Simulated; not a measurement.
# GdAg2: which magnetic order is lowest

Does GdAg2 prefer parallel or opposed moments?

Main program and level: unnamed code; PBEsol; plane-wave spin-polarised DFT, collinear, default PAW files, self-consistent single point.

In doubt: couplings from runs with rigid moments are approximate, which bears on exchange couplings and what follows from them.

## Step 1: The structure

It takes space group I4/mmm (No. 139, tetragonal). The conventional cell has a = 3.743 Å, b = 3.743 Å, c = 9.352 Å, α = 90.00°, β = 90.00°, γ = 90.00°. Gd has 10 Ag at 3.06 to 3.10 Å nearest. Nearest to Ag lie 5 Ag at 3.01 to 3.24 Å and 5 Gd at 3.06 to 3.10 Å. Farther neighbours are not listed.

## Step 2: Order 1, typed as ferro +

The first start has every moment pointing the same way.

The input, input.yaml:

```yaml
crystal:
  lattice:
    - [-1.8715, 1.8715, 4.676]
    - [1.8715, -1.8715, 4.676]
    - [1.8715, 1.8715, -4.676]
  atoms:
    - { symbol: Gd, position: [0.0, 0.0, 0.0], spin: 7.0 }
    - { symbol: Ag, position: [0.327, 0.327, 0.0] }
    - { symbol: Ag, position: [0.673, 0.673, 0.0] }
magnetization:
  spin_polarized: true
kpoints:
  mp_grid: { grid: [14, 14, 14] }
hamiltonian:
  xc: pbesol
scf:
  occupations: { method: fermi_dirac, width: 0.1 }
  lower_state_search: "off"
checkpoint:
  write: ground.run
  compress: false
  write_wavefunctions: false
  write_every: 100000
```

Command:

```
$ dft run input.yaml --threads 2 --pin off --max-ram 5120MiB --backend cpu --events-out ev --progress --plain --runs-dir out
```

Numbers of over 12 decimals in the logs are rounded to 6 here.

Log:

```text
basis.fft_grid_basis auto: the FFT boxes are laid along the combinations [[1, 0, 1], [0, 1, 1], [0, 0, 1]] of the cell's own vectors, 3.743, 3.743 and 5.373 Å long. The dense box has 27×27×36 points. Along the cell's own vectors, as sized, it would have 36×36×36, 1.78 times as many. Of the 16 symmetry operations that the crystal satisfies within crystal.symmetry.tolerance (time reversal apart; of a slab, those that k [...]
Engine: dft, aarch64-unknown-linux-gnu
Pseudopotentials: kind: paw
Pseudopotential: Gd, paw, valence charge 18, recommended cutoff 420 eV (normal), Gd.paw
Pseudopotential: Ag, paw, valence charge 19, recommended cutoff 420 eV (normal), Ag.paw
Functional definition: PBEsol
  exchange = pbesol_x
  correlation = pbesol_c
Crystal: 3 atoms, lattice volume = 65.511 Å³
Basis set: ecut = 420 eV, 1275 PW (Γ), FFT grids on a1+a3, a2+a3, a3
Bands: 38, of which v1, the nominal top of the filled ones, is band 28 counted from 1 (27 counted from 0)
Symmetry: 16 space group operations
Space group: I4/mmm (ITA 139), of the structure as read, at distance tolerance 4.0e-5 Å
Magnetic group: BNS 139.531 (UNI 1191), of the structure as read, at distance tolerance 4.0e-5 Å
k-points: 244 of 2744
Non-local potential: Gd, projectors of the file, l = 0: 3, l = 1: 2, l = 2: 2, l = 3: 3
Non-local potential: Ag, projectors of the file, l = 0: 3, l = 1: 2, l = 2: 2, l = 3: 1
PAW form: soft (Blöchl's): semilocal exchange-correlation on the pseudo side does not see the compensation charge
PAW frozen core: Gd, regenerated for the run's functional, and the local potential with it (the file was generated under x = pbe(κ = 0.804, μ = 0.219515), c = pbe(β = 0.066725))
PAW frozen core: Ag, regenerated for the run's functional, and the local potential with it (the file was generated under x = pbe(κ = 0.804, μ = 0.219515), c = pbe(β = 0.066725))
PAW one-centre angular grid: Gd, 590 points (default); XC on 64 Gauss nodes
PAW one-centre angular grid: Ag, 590 points (default); XC on 64 Gauss nodes
Initial density: superposition of atomic densities (chi_scale 0.1, normalization cell, long waves kept (reshape's long-wave potential 0.00 eV rms))
Starting moments: Σ|m| = 7 μB on 1 of 3 sites
Initial wavefunctions: pseudopotential atomic-orbital guess
Functional: x = pbesol(κ = 0.804, μ = 0.123457), c = pbesol(β = 0.046)
SCF iter   1: F=—  HF=-24277.481084 eV  |F-HF|=—  |Δ(HF+E_count)|=         —  Δρ=2.42e-1 (↑2.12e-1 ↓2.42e-1)  dr2=1.79e2  dr2_m=2.73e0  M=4.358 μB ∫|m|=4.358 μB  β_m=0.05  ethr=3.10e-3  ⟨swp⟩=5.3  Hψ=59992  notcnv=0
Mixer restart at iter 1: flushing history
preconditioner: auto → Kerker (q_TF=auto, 2.658 Å⁻¹)  [metal: Δε(μ)=0.000 eV  Ē_g=8.116 eV  σ=0.100 eV  W_gap=0.00  n_scr=22 (ndim 8)  ℏωp=28.3 eV  f_vac=0.000  D(μ)=18.39/eV (n_scr^D=406)]
spin=Collinear: Kerker preconditioning applied to the charge; magnetization (m = ρ↑ − ρ↓) channel mixes plain (no charge-response kernel on spin).
SCF iter   2: F=—  HF=-24274.159107 eV  |F-HF|=—  |Δ(HF+E_count)|=    3.32e0  Δρ=1.97e-1 (↑1.72e-1 ↓1.97e-1)  dr2=1.74e1  dr2_m=1.78e1  M=7.340 μB ∫|m|=7.578 μB  β_m=0.25  ethr=3.10e-3  ⟨swp⟩=2.8  Hψ=32135  notcnv=0  defer=518
Mixer restart at iter 2: flushing history
SCF iter   3: F=—  HF=-24273.038494 eV  |F-HF|=—  |Δ(HF+E_count)|=    1.12e0  Δρ=1.50e-1 (↑1.32e-1 ↓1.50e-1)  dr2=1.26e1  dr2_m=1.01e1  M=7.204 μB ∫|m|=7.406 μB  β_m=0.53  ethr=3.10e-3  ⟨swp⟩=2.4  Hψ=31039  notcnv=0  defer=214
Mixer restart at iter 3: flushing history
SCF iter   4: F=—  HF=-24271.181914 eV  |F-HF|=—  |Δ(HF+E_count)|=    1.86e0  Δρ=8.34e-2 (↑6.92e-2 ↓8.34e-2)  dr2=6.05e0  dr2_m=2.65e0  M=7.078 μB ∫|m|=7.217 μB  β_m=0.90  ethr=3.10e-3  ⟨swp⟩=2.0  Hψ=33036  notcnv=0  defer=214
Mixer restart at iter 4: flushing history
SCF iter   5: F=—  HF=-24270.299491 eV  |F-HF|=—  |Δ(HF+E_count)|=   8.82e-1  Δρ=2.97e-2 (↑1.93e-2 ↓2.97e-2)  dr2=1.76e0  dr2_m=1.30e-1  M=7.037 μB ∫|m|=7.118 μB  β_m=0.30  ethr=3.10e-3  ⟨swp⟩=2.3  Hψ=35466  notcnv=0  defer=160
Mixer restart at iter 5: flushing history
spin-set hold released at iteration 5 (site moments contracting): the magnetisation degrees of freedom join the quasi-Newton model from the next iteration; the mixer history was flushed
[...]
SCF iter   7: F=—  HF=-24273.372882 eV  |F-HF|=—  |Δ(HF+E_count)|=    1.58e0  Δρ=5.38e-3 (↑4.74e-3 ↓5.38e-3)  dr2=7.23e-2  dr2_m=2.34e-4  M=7.109 μB ∫|m|=7.150 μB  β_m=0.63  ethr=1.14e-3  ⟨swp⟩=2.1  Hψ=36725  notcnv=0  defer=107
SCF iter   8: F=—  HF=-24273.354152 eV  |F-HF|=—  |Δ(HF+E_count)|=   1.87e-2  Δρ=6.90e-3 (↑2.76e-3 ↓6.90e-3)  dr2=6.17e-2  dr2_m=3.03e-3  M=7.170 μB ∫|m|=7.204 μB  β_m=0.58  ethr=1.29e-4  ⟨swp⟩=2.1  Hψ=34075  notcnv=0  defer=106
SCF iter   9: F=—  HF=-24273.343140 eV  |F-HF|=—  |Δ(HF+E_count)|=   1.10e-2  Δρ=1.90e-3 (↑1.26e-3 ↓1.90e-3)  dr2=3.39e-3  dr2_m=6.12e-4  M=7.106 μB ∫|m|=7.140 μB  β_m=0.57  ethr=1.10e-4  ⟨swp⟩=2.0  Hψ=26054  notcnv=0  defer=103
SCF iter  10: F=—  HF=-24273.342506 eV  |F-HF|=—  |Δ(HF+E_count)|=   6.33e-4  Δρ=1.18e-3 (↑6.61e-4 ↓1.18e-3)  dr2=1.51e-3  dr2_m=2.24e-4  M=7.104 μB ∫|m|=7.137 μB  β_m=0.78  ethr=6.06e-6  ⟨swp⟩=2.0  Hψ=24483  notcnv=0  defer=103
SCF iter  11: F=—  HF=-24273.342800 eV  |F-HF|=—  |Δ(HF+E_count)|=   2.94e-4  Δρ=1.03e-3 (↑2.53e-4 ↓1.03e-3)  dr2=9.50e-4  dr2_m=1.33e-4  M=7.093 μB ∫|m|=7.124 μB  β_m=0.80  ethr=2.70e-6  ⟨swp⟩=2.0  Hψ=26725  notcnv=0  defer=103
SCF iter  12: F=—  HF=-24273.342662 eV  |F-HF|=—  |Δ(HF+E_count)|=   1.39e-4  Δρ=4.70e-4 (↑6.84e-5 ↓4.70e-4)  dr2=1.17e-4  dr2_m=3.66e-5  M=7.100 μB ∫|m|=7.131 μB  β_m=0.90  ethr=1.70e-6  ⟨swp⟩=1.7  Hψ=21432  notcnv=0  defer=103
SCF iter  13: F=—  HF=-24273.342654 eV  |F-HF|=—  |Δ(HF+E_count)|=   7.93e-6  Δρ=2.71e-5 (↑2.55e-5 ↓2.71e-5)  dr2=4.46e-6  dr2_m=8.84e-9  M=7.098 μB ∫|m|=7.129 μB  β_m=0.93  ethr=2.10e-7  ⟨swp⟩=1.9  Hψ=23260  notcnv=0  defer=102
SCF iter  14: F=—  HF=-24273.342653 eV  |F-HF|=—  |Δ(HF+E_count)|=   4.02e-7  Δρ=5.78e-5 (↑8.19e-6 ↓5.78e-5)  dr2=2.96e-6  dr2_m=5.15e-7  M=7.098 μB ∫|m|=7.128 μB  β_m=0.97  ethr=7.96e-9  ⟨swp⟩=2.0  Hψ=28500  notcnv=0  defer=102
SCF iter  15: F=—  HF=-24273.342653 eV  |F-HF|=—  |Δ(HF+E_count)|=   3.79e-7  Δρ=1.96e-5 (↑2.31e-6 ↓1.96e-5)  dr2=3.19e-7  dr2_m=5.57e-8  M=7.098 μB ∫|m|=7.129 μB  β_m=0.98  ethr=5.29e-9  ⟨swp⟩=1.0  Hψ=18450  notcnv=0  defer=102
SCF iter  16: F=-24273.342653 eV  HF=-24273.342653 eV  |F-HF|=4.87e-9  |Δ(HF+E_count)|=   4.24e-8  Δρ=1.95e-6 (↑8.97e-7 ↓1.95e-6)  dr2=5.21e-9  dr2_m=3.59e-10  M=7.098 μB ∫|m|=7.129 μB  ethr=1.79e-10  ⟨swp⟩=2.6  Hψ=35740  notcnv=0
SCF 1 converged in 16 iterations: F = -24273.342653 eV  dr2 = 5.21e-9
  greatest PAW one-centre occupation: 1.001 electrons in one spin orbital (limit 2), on the Ag atom at site 2 (counted from 0), in its partial waves of l = 0
SCF converged after 16 iterations
Magnetization: 7.0980 μB (31.5490 up, 24.4510 down)
Absolute magnetization: 7.1300 μB (∫|ρ↑−ρ↓|, with the PAW one-centre terms)
Spin contamination: 0.0320 ħ² per cell (⟨S²⟩ above its minimum at these occupations)
Per-site moments (μB) at R_I (Å): [(6.954307, 1.261468), (-0.0010605, 1.242935), (-0.0010605, 1.242935)]
Free energy (F): -24273.342653 eV
Harris-Foulkes:  -24273.342653 eV  (|F-HF|=4.87e-9)
Internal energy: -24273.272615 eV  (E = F + TS)
E sigma→0 (E₀):  -24273.307634 eV
Entropy (-TS):   -0.070038 eV (-23.346 meV/atom)
Fermi energy:    15.209102 eV
--- Per-component energies (eV) ---
  E_band       = -541.235653
  E_kinetic    = 1455.677460
  E_local      = -6813.841059  (includes V_loc(G=0)·N_el)
  E_nonlocal   = 456.837546
  E_hartree    = 3004.202842
  E_xc         = -598.697879
  E_vxc        = -720.727228  (∫ρ·V_xc dr)
  E_paw        = -14015.472057  (= ΣΔE_a)
  E_vpaw       = -927.589474  (= ΣTr[D̂ρ^β])
  E_aug_tail   = 0.000579  (compensation charges beyond the density's cutoff)
  E_ewald      = -7763.286695
  E_core_change = 1.306649  (= ΣΔE_core)
  E_smearing   = -0.070038  (= −TS)
  E_closure    = 0.000000  (closes the sum)
  Σ components = -24273.342653   (vs F -24273.342653, Δ=0.00e0)
```

It took 36 s on 2 threads of Arm Neoverse V2, shared host; peak memory 0.91 GiB.

Site moment by atom:

```csv
atom,site moment (μB)
Gd1,6.95
Ag2,0.00
Ag3,0.00
```

The run ends ferromagnetic, with moments up to 6.95 μB.

## Step 3: Run 2 (antiferro q=(1/2,1/2,1/2) +−)

Wavevectors q are in fractions of the reciprocal vectors of the first cell as typed.

Now an order with opposed moments, at the same cutoff and smearing.

This order needs a doubled cell of 6 atoms.

input.yaml, the sections that differ from step 2:

```yaml
crystal:
  lattice:
    - [-3.743, 3.743, 9.352]
    - [0.0, 0.0, 9.352]
    - [0.0, 3.743, 0.0]
  atoms:
    - { symbol: Gd, position: [0.0, 0.0, 0.0], spin: 7.0 }
    - { symbol: Gd, position: [0.5, 0.0, 0.0], spin: -7.0 }
    - { symbol: Ag, position: [0.0, 0.327, 0.0] }
    - { symbol: Ag, position: [0.5, 0.327, 0.0] }
    - { symbol: Ag, position: [0.0, 0.673, 0.0] }
    - { symbol: Ag, position: [0.5, 0.673, 0.0] }
kpoints:
  mp_grid: { grid: [7, 14, 14] }
# magnetization, hamiltonian, scf, checkpoint: as in step 2
```

Log:

```text
[...]
Crystal: 6 atoms, lattice volume = 131.022 Å³
Basis set: ecut = 420 eV, 2535 PW (Γ)
Bands: 76, of which v1, the nominal top of the filled ones, is band 56 counted from 1 (55 counted from 0)
[... 1 set-up line as in the run before ...]
[...]
k-points: 144 of 1372
[...]
Starting moments: Σ|m| = 14 μB on 2 of 6 sites
Starting magnetic order: antiferromagnet; a translation exchanges its spin sublattices: spin-degenerate at every k-point
[...]
SCF iter   1: F=—  HF=-48554.952106 eV  |F-HF|=—  |Δ(HF+E_count)|=         —  Δρ=2.29e-1 (↑2.29e-1 ↓2.29e-1)  dr2=3.63e2  dr2_m=5.59e0  M=0.000 μB ∫|m|=8.311 μB  β_m=0.05  ethr=3.10e-3  ⟨swp⟩=4.6  Hψ=32713  notcnv=0  defer=272
[...]
SCF iter  17: F=-48546.686315 eV  HF=-48546.686315 eV  |F-HF|=3.58e-8  |Δ(HF+E_count)|=   1.29e-7  Δρ=2.13e-6 (↑2.13e-6 ↓2.13e-6)  dr2=4.08e-8  dr2_m=5.36e-10  M=0.000 μB ∫|m|=14.272 μB  ethr=8.93e-11  ⟨swp⟩=2.0  Hψ=32926  notcnv=0
SCF 1 converged in 17 iterations: F = -48546.686315 eV  dr2 = 4.08e-8
[...]
SCF converged after 17 iterations
Magnetization: 0.0000 μB (56.0000 up, 56.0000 down)
Absolute magnetization: 14.2821 μB (∫|ρ↑−ρ↓|, with the PAW one-centre terms)
[...]
Per-site moments (μB) at R_I (Å): [(6.958366, 1.261468), (-6.958366, 1.261468), (0.000309422, 1.242935), (-0.000309422, 1.242935), (0.000309422, 1.242935), (-0.000309422, 1.242935)]
Free energy (F): -48546.686315 eV
[...]
Internal energy: -48546.545847 eV  (E = F + TS)
E sigma→0 (E₀):  -48546.616081 eV
Entropy (-TS):   -0.140468 eV (-23.411 meV/atom)
Fermi energy:    15.211522 eV
[...]
```

The job ended after 57 s (2 threads; peak memory 1.6 GiB).

Site moment by atom:

```csv
atom,site moment (μB)
Gd1,6.96
Gd2,-6.96
Ag3,0.00
Ag4,0.00
Ag5,0.00
Ag6,0.00
```

The run ends antiferromagnetic, with moments up to 6.96 μB, 0.168 meV an atom below the first run in free energy.

## Step 4: Order 3, typed as antiferro q=(0,0,1/2) +−

A self-consistent run from these starting moments shows which magnetic state they lead to.

The cell is doubled to 6 atoms to hold this order.

This run holds the same structure in another cell (a 10.746 → 5.373 Å, b 9.352 → 5.373 Å, c 3.743 → 10.746 Å, α 90.0 → 139.2°, β 69.6 → 139.2°, γ 29.5 → 59.0°).

input.yaml, the sections that differ from step 3:

```yaml
crystal:
  lattice:
    - [-1.8715, 1.8715, 4.676]
    - [1.8715, -1.8715, 4.676]
    - [3.743, 3.743, -9.352]
  atoms:
    - { symbol: Gd, position: [0.0, 0.0, 0.0], spin: 7.0 }
    - { symbol: Gd, position: [0.0, 0.0, 0.5], spin: -7.0 }
    - { symbol: Ag, position: [0.327, 0.327, 0.0] }
    - { symbol: Ag, position: [0.327, 0.327, 0.5] }
    - { symbol: Ag, position: [0.673, 0.673, 0.0] }
    - { symbol: Ag, position: [0.673, 0.673, 0.5] }
kpoints:
  mp_grid: { grid: [14, 14, 7] }
# magnetization, hamiltonian, scf, checkpoint: as in step 3
```

Log:

```text
[...]
Crystal: 6 atoms, lattice volume = 131.022 Å³
Basis set: ecut = 420 eV, 2559 PW (Γ), FFT grids on a1+a2+a3, a2, −a1+a2
Bands: 76, of which v1, the nominal top of the filled ones, is band 56 counted from 1 (55 counted from 0)
Symmetry: 8 space group operations
[...]
k-points: 228 of 1372
[...]
Starting moments: Σ|m| = 14 μB on 2 of 6 sites
[...]
Per-site moments (μB) at R_I (Å): [(6.975708, 1.261468), (-6.975708, 1.261468), (0.00342717, 1.242935), (-0.00342717, 1.242935), (0.00342717, 1.242935), (-0.00342717, 1.242935)]
Free energy (F): -48546.697007 eV
[...]
Internal energy: -48546.562944 eV  (E = F + TS)
E sigma→0 (E₀):  -48546.629976 eV
Entropy (-TS):   -0.134063 eV (-22.344 meV/atom)
Fermi energy:    15.210017 eV
[...]
[key lines of the parts left out:]
SCF converged after 16 iterations
Magnetization: 0.0000 μB (56.0000 up, 56.0000 down)
```

Elapsed: 99 s, on 2 threads; peak memory 2.3 GiB.

Site moment by atom:

```csv
atom,site moment (μB)
Gd1,6.98
Gd2,-6.98
Ag3,0.00
Ag4,0.00
Ag5,0.00
Ag6,0.00
```

The run ends antiferromagnetic, with moments up to 6.98 μB, 1.95 meV an atom below the first run in free energy.

## Step 5: Run 4 (antiferro q=(0,1/2,0) +−)

A self-consistent run from these starting moments shows which magnetic state they lead to.

This order needs a doubled cell of 6 atoms.

This run holds the same structure in another cell (b 5.373 → 10.746 Å, c 10.746 → 5.373 Å).

input.yaml, the sections that differ from step 4:

```yaml
crystal:
  lattice:
    - [-1.8715, 1.8715, 4.676]
    - [3.743, -3.743, 9.352]
    - [1.8715, 1.8715, -4.676]
  atoms:
    - { symbol: Gd, position: [0.0, 0.0, 0.0], spin: 7.0 }
    - { symbol: Gd, position: [0.0, 0.5, 0.0], spin: -7.0 }
    - { symbol: Ag, position: [0.327, 0.1635, 0.0] }
    - { symbol: Ag, position: [0.327, 0.6635, 0.0] }
    - { symbol: Ag, position: [0.673, 0.3365, 0.0] }
    - { symbol: Ag, position: [0.673, 0.8365, 0.0] }
kpoints:
  mp_grid: { grid: [14, 7, 14] }
# magnetization, hamiltonian, scf, checkpoint: as in step 4
```

Log:

```text
[...]
Crystal: 6 atoms, lattice volume = 131.022 Å³
Basis set: ecut = 420 eV, 2555 PW (Γ), FFT grids on a1+a3, a2+2a3, a3
Bands: 76, of which v1, the nominal top of the filled ones, is band 56 counted from 1 (55 counted from 0)
Symmetry: 4 space group operations
[...]
k-points: 372 of 1372
[...]
Starting moments: Σ|m| = 14 μB on 2 of 6 sites
[...]
Per-site moments (μB) at R_I (Å): [(6.971694, 1.261468), (-6.971694, 1.261468), (-0.000567184, 1.242935), (0.000567184, 1.242935), (0.000567184, 1.242935), (-0.000567184, 1.242935)]
Free energy (F): -48546.692232 eV
[...]
Internal energy: -48546.551722 eV  (E = F + TS)
E sigma→0 (E₀):  -48546.621977 eV
Entropy (-TS):   -0.140510 eV (-23.418 meV/atom)
Fermi energy:    15.213912 eV
[...]
[key lines of the parts left out:]
SCF converged after 17 iterations
Magnetization: 0.0000 μB (56.0000 up, 56.0000 down)
```

The job ended after 2.7 min (2 threads; peak memory 3.4 GiB; 5.1 min of CPU time).

The run ends antiferromagnetic, with moments up to 6.97 μB, 1.15 meV an atom below the first run in free energy.

## Step 6: Energies of the orders

Lowest of the starts tried; no proof of the ground state. Ranking, by row:

```csv
typed order,final state,order kept,energy over the lowest (meV an atom),energy (meV a magnetic atom),largest moment (μB),net moment (μB a cell),atoms
"antiferro q=(0,0,1/2) +-",antiferromagnetic,yes,0,0,6.976,0,6
"antiferro q=(0,1/2,0) +-",antiferromagnetic,yes,0.796,2.388,6.972,0,6
"antiferro q=(1/2,1/2,1/2) +-",antiferromagnetic,yes,1.782,5.346,6.958,0,6
ferro +,ferromagnetic,yes,1.95,5.851,6.954,7.098,3
```

## Step 7: Do the couplings give these energies?

Couplings from a run on the lowest state (rigid moments), the nearest shells, then any above a tenth of the largest J:

```csv
pair,distance (Å),mean J (meV),range within the shell (meV)
Gd–Gd,3.74,-0.555,0
Gd–Gd,5.29,-0.141,0.032
Gd–Gd,5.37,-0.109,0.020
Gd–Gd,7.49,0.118,0
Gd–Gd,7.54,-0.0671,0.0067
Gd–Gd,8.37,-0.0267,0
Gd–Gd,9.21,0.152,0.0092
Gd–Gd,9.35,0.189,0
```

With E = −Σ J e·e over ordered pairs, summed pair by pair out to 11.87 Å, the orders cost (meV a magnetic atom):

```csv
typed order,self-consistent,from the couplings
"antiferro q=(0,0,1/2) +-",0.0,0.0
"antiferro q=(0,1/2,0) +-",2.4,2.9
"antiferro q=(1/2,1/2,1/2) +-",5.3,5.8
ferro +,5.9,6.5
```

## Step 8: Outcome

* lowest state found: antiferromagnetic (typed antiferro q=(0,0,1/2) +−)
* largest site moment in that state: 6.98 μB
* net moment a cell in that state: 0 μB
* next state: antiferromagnetic, 2.39 meV a magnetic atom higher

Of the runs that finished, the antiferromagnetic state from the start «antiferro q=(0,0,1/2) +−» lies lowest, with moments up to 6.98 μB, 2.4 meV a magnetic atom below the next, another antiferromagnetic state. The moments on Gd change by no more than 1 % between the orders, so they keep their size. The couplings rank the orders as the self-consistent runs do; the largest miss is 0.662 meV, on an order at 5.85 meV. These are free energies at a smearing of 0.1 eV; extrapolated to zero width the step to the next state is 4.00 meV a magnetic atom.

To bear in mind: Only free energies at a smearing of 0.1 eV are compared; with states at the Fermi level the differences shift at zero width. Only 4 distinct collinear end states were compared; further patterns, canted and longer-period orders are not in the ranking. The cell is a database entry; whether it is the phase that this substance takes at low temperature was not checked, so the results belong to this structure alone. The program's own search for lower states was off in the run that this rests on. Without a U the 4f levels lie too near the Fermi level, which distorts moments, couplings and any orbital moment. The 4f shell is half filled, so it carries no orbital moment to first order.

[Logs and program files are shortened in this print: banners, set-up blocks, solver, clock and traceback lines can be left out without a mark of their own.]

[Logs are printed without paths, hosts, clocks, repeated set-up lines and the standing remarks that a program may print on its own settings, such as how far it seeks lower states.]

[Hosts, paths, dates, database ids (printed as entryN), source tags and the programs' standing remarks are cut or masked in the printed files.]

[Where a cell is said to come from a database of computed structures, the database is the Materials Project.]
